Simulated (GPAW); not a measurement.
# In K-edge XANES of InCl (Cmcm)

What does one-electron theory with a core hole give for the In K edge of InCl (Cmcm)?

Method: X-ray absorption from dipole matrix elements to empty bands, plane-wave PAW LDA, in GPAW 26.7.0.

**1. The starting structure**

It takes space group Cmcm (No. 63, orthorhombic). Conventional cell: a = 4.327 Å, b = 12.215 Å, c = 4.434 Å, α = 90.00°, β = 90.00°, γ = 90.00°. In has 5 Cl at 2.82 to 3.16 Å nearest. Nearest to Cl lie 5 In at 2.82 to 3.16 Å. Farther neighbours and most contacts between anions are not listed.

**2. Ground state of the crystal**

A plain self-consistent run shows whether there is a gap, which decides the set-up of the core-hole run.

Contents of scf.py:

```python
import numpy as np
from ase import Atoms
from ase.parallel import parprint, paropen
from gpaw import GPAW, PW, FermiDirac, Mixer, MixerDif, setup_paths
from gpaw.test import gen
setup_paths.insert(0, '.')
gen('In', name='nch1s', xcname='LDA', corehole=(1, 0, 0), write_xml=True)
from gpaw.mpi import world
world.barrier()

atoms = Atoms('In2Cl2',
    cell=[[2.16343599, -6.10763665, 0],
     [2.16343599, 6.10763665, 0],
     [0, 0, 4.43369647]],
    scaled_positions=[[0.60969874, 0.39030126, 0.25],
     [0.39030126, 0.60969874, 0.75],
     [0.1595731, 0.8404269, 0.75],
     [0.8404269, 0.1595731, 0.25]],
    pbc=True)
atoms.calc = calc = GPAW(legacy_gpaw=True, mode=PW(430, force_complex_dtype=True), xc='LDA', setups={0: 'nch1s'},
    kpts={'size': (6, 6, 6), 'gamma': True}, occupations=FermiDirac(0.05),
    charge=0, mixer=Mixer(0.1, 5, 50), maxiter=150,
    convergence={'density': 0.0001, 'eigenstates': 1e-6}, txt='scf.txt')
energy = atoms.get_potential_energy() + calc.get_reference_energy()
ef = calc.get_fermi_level()
out = dict(energy=energy, fermi=ef, forces=atoms.get_forces().tolist())
parprint(f'all-electron energy {energy:.4f} eV, Fermi level {ef:.4f} eV')
ev = np.array([[calc.get_eigenvalues(k, s) for k in range(len(calc.get_ibz_k_points()))] for s in range(calc.get_number_of_spins())])
out['homo'], out['lumo'], out['counts'] = ev[ev < ef].max(), ev[ev > ef].min(), sorted(set((ev < ef).sum((0, 2)).tolist()))
out['filled'] = (ev[:, 0] < ef).sum(1).tolist()
import json
with paropen('out.json', 'w') as f:
    json.dump(out, f)
```

Run with:

```
$ OMP_NUM_THREADS=1 mpirun -n 4 gpaw python scf.py
```

Numbers of over 12 decimals in the logs are rounded to 6 here.

The log of the run:

```text
Input parameters:
  convergence: {density: 0.0001,
                eigenstates: 1e-06}
  kpts: {gamma: True,
         size: (6, 6, 6)}
  maxiter: 150
  mixer: {backend: pulay,
          beta: 0.1,
          method: separate,
          nmaxold: 5,
          weight: 50}
  mode: {ecut: 430.0,
         force_complex_dtype: True,
         name: pw}
  occupations: {fixmagmom: False,
                name: fermi-dirac,
                width: 0.05}
  setups: {0: nch1s}

Initialize ...

[... PAW data sets ...]

Reference energy: -344706.840110  # eV

Spin-paired calculation

[... convergence settings ...]
Symmetries present (total): 2
  [... symmetry matrices ...]

216 k-points: 6 x 6 x 6 Monkhorst-Pack grid + [1/12,1/12,1/12]
68 k-points in the irreducible part of the Brillouin zone
       k-points in crystal coordinates                weights
   0:     0.00000000    0.00000000    0.00000000          1/216
   1:     0.00000000    0.00000000    0.16666667          2/216
   2:     0.00000000    0.00000000    0.33333333          2/216
   3:     0.00000000    0.00000000    0.50000000          1/216
   4:     0.16666667   -0.16666667   -0.33333333          2/216
   5:     0.16666667   -0.16666667   -0.16666667          2/216
   6:     0.16666667   -0.16666667    0.00000000          2/216
   7:     0.16666667   -0.16666667    0.16666667          2/216
   8:     0.16666667   -0.16666667    0.33333333          2/216
   9:     0.16666667   -0.16666667    0.50000000          2/216
          ...
  67:     0.50000000    0.50000000    0.50000000          1/216

Wave functions: Plane wave expansion
  Cutoff energy: 430.000 eV
  Number of coefficients (min, max): 2350, 2428
  Pulay-stress correction: 0.000000 eV/Ang^3 (de/decut=0.000000)
  Using FFTW library
  Wavefunction extrapolation:
    Improved wavefunction reuse through dual PAW basis

Occupation numbers: Fermi-Dirac:
  width: 0.0500  # eV

Eigensolver
   Davidson(niter=2)

Densities:
  Coarse grid: 32*32*24 grid
  Fine grid: 64*64*48 grid
  Total Charge: 0.000000

Density mixing:
  Method: separate
  Backend: pulay
  Linear mixing parameter: 0.1
  old densities: 5
  Width of damping distribution: 1.1
  Damping of long wavelength oscillations: 50

[... Hamiltonian set-up ...]
Number of atoms: 4
Number of atomic orbitals: 26
Number of bands in calculation: 26
Number of valence electrons: 40
Bands to converge: occupied

... initialized

Initializing position-dependent things.

Density initialized from atomic densities
Creating initial wave functions:
  26 bands from LCAO basis set

             Cl

           In

         In

       Cl

Atomic positions and initial magnetic moments

Positions:
   0 In     2.163436   -1.340000    1.108424    ( 0.0000,  0.0000,  0.0000)
   1 In     2.163436    1.340000    3.325272    ( 0.0000,  0.0000,  0.0000)
   2 Cl     2.163436    4.158408    3.325272    ( 0.0000,  0.0000,  0.0000)
   3 Cl     2.163436   -4.158408    1.108424    ( 0.0000,  0.0000,  0.0000)

Unit cell:
           periodic     x           y           z      points  spacing
  1. axis:    yes    2.163436   -6.107637    0.000000    32     0.1275
  2. axis:    yes    2.163436    6.107637    0.000000    32     0.1275
  3. axis:    yes    0.000000    0.000000    4.433696    24     0.1847

  Lengths:   6.479482   6.479482   4.433696
  Angles:   90.000000  90.000000 140.989857

Effective grid spacing dv^(1/3) = 0.1683

iter:   1   -14.527267
iter:   2   -14.374251   -1.88  -1.38
iter:   3   -14.153548   -1.98  -1.47
iter:   4   -14.132627   -2.90  -1.74
iter:   5   -14.127848   -3.40  -2.00
iter:   6   -14.126785c  -3.90  -2.38
iter:   7   -14.126431c  -4.72  -2.82
iter:   8   -14.126581c  -4.42  -3.01
iter:   9   -14.126388c  -5.05  -3.16
iter:  10   -14.126387c  -6.06c -3.61
iter:  11   -14.126388c  -6.82c -3.67
iter:  12   -14.126386c  -6.76c -4.06c

Converged after 12 iterations.

Dipole moment: (-0.000000, 0.000000, 0.000000) |e|*Ang

Energy contributions relative to reference atoms: (reference = -344706.840110)

Kinetic:        +27.680953
Potential:      -28.931100
External:        +0.000000
XC:             -13.341606
Entropy (-ST):   -0.000001
Local:           +0.465368
SIC:             +0.000000
--------------------------
Free energy:    -14.126386
Extrapolated:   -14.126386

Showing only first 2 kpts
 Kpt  Band  Eigenvalues  Occupancy
  0    18      0.38569    2.00000
  0    19      2.16540    2.00000
  0    20      6.57021    0.00000
  0    21      7.28526    0.00000

  1    18      0.77532    2.00000
  1    19      2.21609    2.00000
  1    20      6.23033    0.00000
  1    21      6.79063    0.00000

Fermi level: 3.67937

Gap: 1.087 eV
Transition (v -> c):
  (s=0, k=40, n=19, [0.33, 0.17, 0.00]) -> (s=0, k=66, n=20, [0.50, 0.50, 0.33])
Direct/indirect transitions are different
Direct gap: 1.398 eV
Transition at: (s=0, k=40, n=19, [0.33, 0.17, 0.00])

Forces in eV/Ang:
  0 In    0.00000   -0.14171    0.00000
  1 In    0.00000    0.14171   -0.00000
  2 Cl    0.00000    0.01662   -0.00000
  3 Cl    0.00000   -0.01662   -0.00000
Scalar-relativistic atomic LDA calculation for In (Indium, Z=49)
Core hole in 1s state (1s occupation: 2.0)
750 radial gridpoints.
|------------------------------------------------|
|------------------------------------------------|
[... the atom generator's iteration count ...]

Energy contributions:
-------------------------
Kinetic:    +6115.706985
XC:          -154.227029
Potential: -11835.281838
-------------------------
Total:      -5873.801881

state      eigenvalue         ekin         rmax
-----------------------------------------------
1s^2.0 : -1017.581163  1293.631098        0.019
2s^2.0 :  -152.446255   268.061049        0.109
2p^6.0 :  -137.031768   255.000706        0.087
3s^2.0 :   -28.909165    75.654698        0.316
3p^6.0 :   -23.842856    70.276235        0.309
3d^10.0:   -15.913640    63.755979        0.258
4s^2.0 :    -4.386138    20.023956        0.769
4p^6.0 :    -2.868927    16.821852        0.815
4d^10.0:    -0.688051    10.519707        0.931
5s^2.0 :    -0.311406     2.273089        2.145
5p^1.0 :    -0.099218     1.069591        2.831
-----------------------------------------------
(units: Bohr and Hartree)

Generating PAW setup
Kinetic energy of the core from tauc = 6169.397021903887
Cutoffs:
rc(s)=2.240
rc(p)=2.350
rc(d)=2.170
rc(vbar)=2.230
rc(comp)=2.150
rc(nct)=2.350

Kinetic energy of the core states: 6004.894149
Charge: 0.0
Core electrons: 36.0
Valence electrons: 13.0
Pseudo-core charge: 0.566428
Shape function alpha=2.163
Pseudo-electron charge 6.831912
state    eigenvalue         norm
--------------------------------
5s(2) :    -0.311406     1.087807
*s    :     0.688594
5p(1) :    -0.099218     1.008179
*p    :     0.900782
4d(10):    -0.688051     0.308169
*d    :     0.311949
--------------------------------

Diagonalizing with gridspacing h=0.050

state   all-electron     PAW
-------------------------------
5s:      -0.311406    -0.312130
5p:      -0.099218    -0.099945
4d:      -0.688051    -0.689005
*f:                    0.063553
-------------------------------
all-electron energy -344720.9665 eV, Fermi level 3.6794 eV
```

Elapsed: 13 s, on 4 MPI ranks of AMD EPYC 9R14 (Zen 4), shared host; peak memory 0.23 GiB.

The mesh shows a gap of 1.09 eV, so the hole is first treated in a charged cell, without the excited electron.

**3. Spectrum without a core hole, In atom 1**

This cheap baseline ignores the attraction of the hole: it shows the absorber's empty states as they are in the ground state. The data set with a hole of occupation 0 only carries the core orbital.

The absorber has 1 Cl at 2.82 Å and 4 Cl at 3.16 Å (distorted square pyramidal, site symmetry m2m).

Contents of xas.py:

```python
import numpy as np
from ase import Atoms
from ase.parallel import parprint, paropen
from gpaw import GPAW, PW, FermiDirac, Mixer, MixerDif, setup_paths
from gpaw.test import gen
setup_paths.insert(0, '.')
gen('In', name='nch1s', xcname='LDA', corehole=(1, 0, 0), write_xml=True)
from gpaw.mpi import world
world.barrier()

atoms = Atoms('In2Cl2',
    cell=[[2.16343599, -6.10763665, 0],
     [2.16343599, 6.10763665, 0],
     [0, 0, 4.43369647]],
    scaled_positions=[[0.60969874, 0.39030126, 0.25],
     [0.39030126, 0.60969874, 0.75],
     [0.1595731, 0.8404269, 0.75],
     [0.8404269, 0.1595731, 0.25]],
    pbc=True)
atoms.calc = calc = GPAW(legacy_gpaw=True, mode=PW(430, force_complex_dtype=True), xc='LDA', setups={0: 'nch1s'},
    kpts={'size': (6, 6, 6), 'gamma': True}, occupations=FermiDirac(0.02),
    charge=0, mixer=Mixer(0.1, 5, 50), maxiter=150,
    convergence={'density': 0.0001, 'eigenstates': 1e-6}, txt='scf.txt')
energy = atoms.get_potential_energy() + calc.get_reference_energy()
ef = calc.get_fermi_level()
out = dict(energy=energy, fermi=ef, forces=atoms.get_forces().tolist())
parprint(f'all-electron energy {energy:.4f} eV, Fermi level {ef:.4f} eV')
ev = np.array([[calc.get_eigenvalues(k, s) for k in range(len(calc.get_ibz_k_points()))] for s in range(calc.get_number_of_spins())])
out['homo'], out['lumo'], out['counts'] = ev[ev < ef].max(), ev[ev > ef].min(), sorted(set((ev < ef).sum((0, 2)).tolist()))
out['filled'] = (ev[:, 0] < ef).sum(1).tolist()

from ase.units import Ha
from gpaw.xas import dipole_matrix_elements
nb = int(calc.get_number_of_electrons() / 2) + 73
top, nb = nb, nb + 8 + nb // 12
nscf = calc.fixed_density(kpts={'size': (5, 5, 4), 'gamma': True}, nbands=nb,
    convergence={'bands': top, 'eigenstates': 5e-3}, maxiter=60, txt='nscf.txt')
cell = atoms.cell.array
ops = [cell.T @ U.T @ np.linalg.inv(cell.T) for U in nscf.wfs.kd.symmetry.op_scc]
filled = [20]  # bands filled in the ground state, by spin
E = np.arange(-25, 34, 0.1)
fwhm = np.interp(E, [4, 25], [7.91, 7.91])
Y, X, zero, highest = 0, 0, 1e9, 1e9
for spin in range(nscf.get_number_of_spins()):
    wfs = nscf.wfs
    mine = wfs.bd.get_slice()  # this rank's bands
    A = dipole_matrix_elements(wfs.setups[0])
    eps = np.zeros((wfs.kd.nibzkpts, nb))
    d = np.zeros((3, A.shape[1], wfs.kd.nibzkpts, nb), complex)
    for kpt in wfs.kpt_u:
        if kpt.s == spin and 0 in kpt.P_ani:
            eps[kpt.k, mine] = kpt.eps_n * Ha
            d[:, :, kpt.k, mine] = (kpt.weight * wfs.nspins / 2) ** 0.5 * np.inner(A, kpt.P_ani[0])
    world.sum(eps)
    world.sum(d)
    T = np.einsum('amkn,bmkn->abkn', d, d.conj()).real
    T = sum(np.einsum('ai,ijkn,bj->abkn', R, T, R) for R in ops) / len(ops)
    empty = np.ones_like(eps, bool) & (np.arange(nb) >= filled[spin])
    zero, highest = min(zero, eps[empty].min()), min(highest, eps[:, top - 1].min())
    lines = [(eps, T, empty)] if spin == 0 else lines + [(eps, T, empty)]
for eps, T, empty in lines:
    f = np.einsum('aakn->akn', T).reshape(3, -1)
    x = eps.ravel() - zero
    w = np.interp(x, E, fwhm) / 2.35482
    g = np.exp(-0.5 * ((E[:, None] - x) / w) ** 2) / (w * (2 * np.pi) ** 0.5)
    Y = Y + (f * empty.ravel()) @ g.T
    X = X + (f * ~empty.ravel()) @ g.T
out.update(E=E.round(2).tolist(), xas=Y.tolist(), xes=X.tolist(), zero=zero, valid=highest - zero, nk=len(eps), nb=nb)
for i in range(0, len(E), 10):
    parprint(f'{E[i]:7.2f}', *(f'{v:10.3e}' for v in Y[:, i]))
import json
with paropen('out.json', 'w') as f:
    json.dump(out, f)
```

Run with:

```
$ OMP_NUM_THREADS=1 mpirun -n 4 gpaw python xas.py
```

The log of the run:

```text
Input parameters:
  convergence: {density: 0.0001,
                eigenstates: 1e-06}
  kpts: {gamma: True,
         size: (6, 6, 6)}
  maxiter: 150
  mixer: {backend: pulay,
          beta: 0.1,
          method: separate,
          nmaxold: 5,
          weight: 50}
  mode: {ecut: 430.0,
         force_complex_dtype: True,
         name: pw}
  occupations: {fixmagmom: False,
                name: fermi-dirac,
[...]
*d    :     0.311949
--------------------------------

Diagonalizing with gridspacing h=0.050

state   all-electron     PAW
-------------------------------
5s:      -0.311406    -0.312130
5p:      -0.099218    -0.099945
4d:      -0.688051    -0.689005
*f:                    0.063553
-------------------------------
all-electron energy -344720.9665 eV, Fermi level 3.6762 eV
[...]
32.00  1.819e-08  1.436e-08  1.753e-08
  33.00  1.806e-08  1.531e-08  1.768e-08
[key lines of the parts left out:]
Converged after 12 iterations.
Dipole moment: (-0.000000, 0.000000, 0.000000) |e|*Ang
Free energy:    -14.126386
Fermi level: 3.67618
```

Run time: 26 s. Hardware: 4 MPI ranks; peak memory 0.32 GiB.

The In K spectrum, In atom 1, no core hole (energy from the lowest empty level; intensity scaled to a mean of 1 over the first 20 eV; polarised curves are means over the symmetry-equivalent atoms):

```
E (eV)  isotropic  ε ∥ x  ε ∥ y  ε ∥ z
  -2.0       0.48   0.53   0.41   0.50
  -1.5       0.57   0.63   0.49   0.59
  -1.0       0.67   0.74   0.59   0.69
  -0.5       0.78   0.85   0.68   0.80
   0.0       0.88   0.96   0.78   0.90
   0.5       0.98   1.06   0.88   1.01
   1.0       1.07   1.15   0.97   1.10
   1.5       1.16   1.23   1.06   1.18
   2.0       1.22   1.29   1.14   1.25
   2.5       1.28   1.32   1.21   1.30
   3.0       1.31   1.34   1.26   1.33
   3.5       1.32   1.33   1.30   1.34
   4.0       1.32   1.31   1.33   1.33
   4.5       1.30   1.27   1.33   1.31
   5.0       1.27   1.22   1.33   1.27
   5.5       1.23   1.16   1.31   1.22
   6.0       1.18   1.10   1.27   1.17
   6.5       1.13   1.04   1.23   1.11
   7.0       1.07   0.99   1.18   1.05
   7.5       1.02   0.94   1.13   0.99
   8.0       0.97   0.91   1.08   0.94
   8.5       0.93   0.88   1.03   0.90
   9.0       0.90   0.86   0.97   0.86
   9.5       0.87   0.85   0.93   0.83
  10.0       0.85   0.85   0.89   0.82
  10.5       0.84   0.86   0.85   0.81
  11.0       0.84   0.87   0.83   0.81
  11.5       0.84   0.88   0.81   0.82
  12.0       0.84   0.90   0.79   0.83
  12.5       0.85   0.91   0.78   0.84
  13.0       0.86   0.92   0.78   0.86
  13.5       0.86   0.94   0.78   0.88
  14.0       0.87   0.94   0.79   0.89
  14.5       0.88   0.95   0.80   0.91
  15.0       0.89   0.95   0.81   0.91
  15.5       0.90   0.94   0.83   0.92
  16.0       0.90   0.94   0.84   0.92
  16.5       0.90   0.92   0.86   0.92
  17.0       0.90   0.91   0.88   0.92
  17.5       0.90   0.89   0.90   0.91
  18.0       0.90   0.87   0.92   0.90
  18.5       0.90   0.86   0.94   0.89
  19.0       0.89   0.84   0.95   0.89
  19.5       0.89   0.82   0.97   0.88
  20.0       0.89   0.81   0.98   0.87
  20.5       0.89   0.81   0.99   0.87
  21.0       0.89   0.80   0.99   0.87
  21.5       0.89   0.80   0.99   0.87
  22.0       0.89   0.80   0.98   0.87
  22.5       0.89   0.81   0.98   0.87
  23.0       0.89   0.82   0.96   0.87
  23.5       0.88   0.83   0.95   0.88
  24.0       0.88   0.85   0.92   0.88
  24.5       0.88   0.86   0.90   0.88
  25.0       0.88   0.87   0.87   0.89
  25.5       0.87   0.89   0.85   0.89
  26.0       0.87   0.90   0.82   0.89
  26.5       0.86   0.91   0.79   0.89
  27.0       0.86   0.92   0.76   0.89
  27.5       0.85   0.92   0.74   0.89
  28.0       0.84   0.93   0.72   0.89
  28.5       0.84   0.93   0.70   0.88
  29.0       0.83   0.93   0.69   0.88
  29.5       0.83   0.93   0.68   0.88
  30.0       0.83   0.93   0.68   0.88
  30.5       0.83   0.92   0.68   0.88
  31.0       0.83   0.92   0.69   0.88
  31.5       0.83   0.92   0.70   0.88
  32.0       0.84   0.91   0.72   0.88
```

Main maxima below 29 eV (height): 3.6 eV (1.33) and 16.8 eV (0.90). A K edge sees empty p states on the absorber.

The same matrix elements for filled bands give the In K emission of In atom 1 (ground-state approximation; energy from the lowest empty level, largest value 1):

```
E (eV)  emission
-24.00      0.00
-23.25      0.00
-22.50      0.00
-21.75      0.00
-21.00      0.01
-20.25      0.01
-19.50      0.01
-18.75      0.02
-18.00      0.02
-17.25      0.02
-16.50      0.02
-15.75      0.03
-15.00      0.03
-14.25      0.04
-13.50      0.05
-12.75      0.07
-12.00      0.10
-11.25      0.15
-10.50      0.22
 -9.75      0.31
 -9.00      0.42
 -8.25      0.54
 -7.50      0.66
 -6.75      0.79
 -6.00      0.89
 -5.25      0.96
 -4.50      1.00
 -3.75      0.99
 -3.00      0.94
 -2.25      0.85
 -1.50      0.74
 -0.75      0.62
  0.00      0.49
  0.75      0.37
  1.50      0.27
  2.25      0.19
  3.00      0.13
```

Emission maxima: -4.2 eV (1.00).

**4. Reference energy of the supercell**

The photon energy needs a difference of total energies, so the cell and mesh of the coming hole run are first run without a hole.

Changes to scf.py since step 2:

```diff
@@ -10,13 +10,17 @@
 
-atoms = Atoms('In2Cl2',
-    cell=[[2.16343599, -6.10763665, 0],
-     [2.16343599, 6.10763665, 0],
-     [0, 0, 4.43369647]],
-    scaled_positions=[[0.60969874, 0.39030126, 0.25],
-     [0.39030126, 0.60969874, 0.75],
-     [0.1595731, 0.8404269, 0.75],
-     [0.8404269, 0.1595731, 0.25]],
+atoms = Atoms('In4Cl4',
+    cell=[[4.32687197, 0, 4.43369647],
+     [-4.32687197, 0, 4.43369647],
+     [2.16343599, -6.10763665, 0]],
+    scaled_positions=[[0.32015063, 0.92984937, 0.21939748],
+     [0.82015063, 0.42984937, 0.21939748],
+     [0.67984937, 0.07015063, 0.78060252],
+     [0.17984937, 0.57015063, 0.78060252],
+     [0.79521345, 0.95478655, 0.3191462],
+     [0.29521345, 0.45478655, 0.3191462],
+     [0.20478655, 0.04521345, 0.6808538],
+     [0.70478655, 0.54521345, 0.6808538]],
     pbc=True)
 atoms.calc = calc = GPAW(legacy_gpaw=True, mode=PW(430, force_complex_dtype=True), xc='LDA', setups={0: 'nch1s'},
-    kpts={'size': (6, 6, 6), 'gamma': True}, occupations=FermiDirac(0.05),
+    kpts={'size': (3, 3, 3), 'gamma': True}, occupations=FermiDirac(0.02),
     charge=0, mixer=Mixer(0.1, 5, 50), maxiter=150,
```

Run with:

```
$ OMP_NUM_THREADS=1 mpirun -n 4 gpaw python scf.py
```

The log of the run:

```text
Input parameters:
  convergence: {density: 0.0001,
                eigenstates: 1e-06}
  kpts: {gamma: True,
         size: (3, 3, 3)}
  maxiter: 150
  mixer: {backend: pulay,
          beta: 0.1,
          method: separate,
          nmaxold: 5,
          weight: 50}
  mode: {ecut: 430.0,
         force_complex_dtype: True,
         name: pw}
  occupations: {fixmagmom: False,
                name: fermi-dirac,
[...]
*s    :     0.688594
5p(1) :    -0.099218     1.008179
*p    :     0.900782
4d(10):    -0.688051     0.308169
*d    :     0.311949
--------------------------------

Diagonalizing with gridspacing h=0.050

state   all-electron     PAW
-------------------------------
5s:      -0.311406    -0.312130
5p:      -0.099218    -0.099945
4d:      -0.688051    -0.689005
*f:                    0.063553
-------------------------------
all-electron energy -689441.9400 eV, Fermi level 3.5832 eV
[key lines of the parts left out:]
Converged after 12 iterations.
Dipole moment: (-0.000000, -0.000000, 0.000000) |e|*Ang
Free energy:    -28.259733
Fermi level: 3.58323
```

It took 12 s on 4 MPI ranks; peak memory 0.25 GiB; 47 s of CPU time.

Reference energy: -689441.940 eV with the cores included.

(Continued in part 2 of 3.)

[Banner, clock and machine lines of the logs are left out without a mark of their own.]

[Logs are printed without paths, hosts, clocks, repeated set-up lines and the standing remarks that a program may print on its own settings, such as how far it seeks lower states.]

[Hosts, paths, dates, database ids (printed as entryN), source tags and the programs' standing remarks are cut or masked in the printed files.]

[Lists of maxima count a maximum above −3 eV only where it reaches 4 % of the highest in the window and stands out from its surroundings by 2 % of it (1.5 % where it reaches 55 %); shoulders and weaker maxima are passed over, and of the rest the first, up to two pre-edge ones and the few strongest are named.]
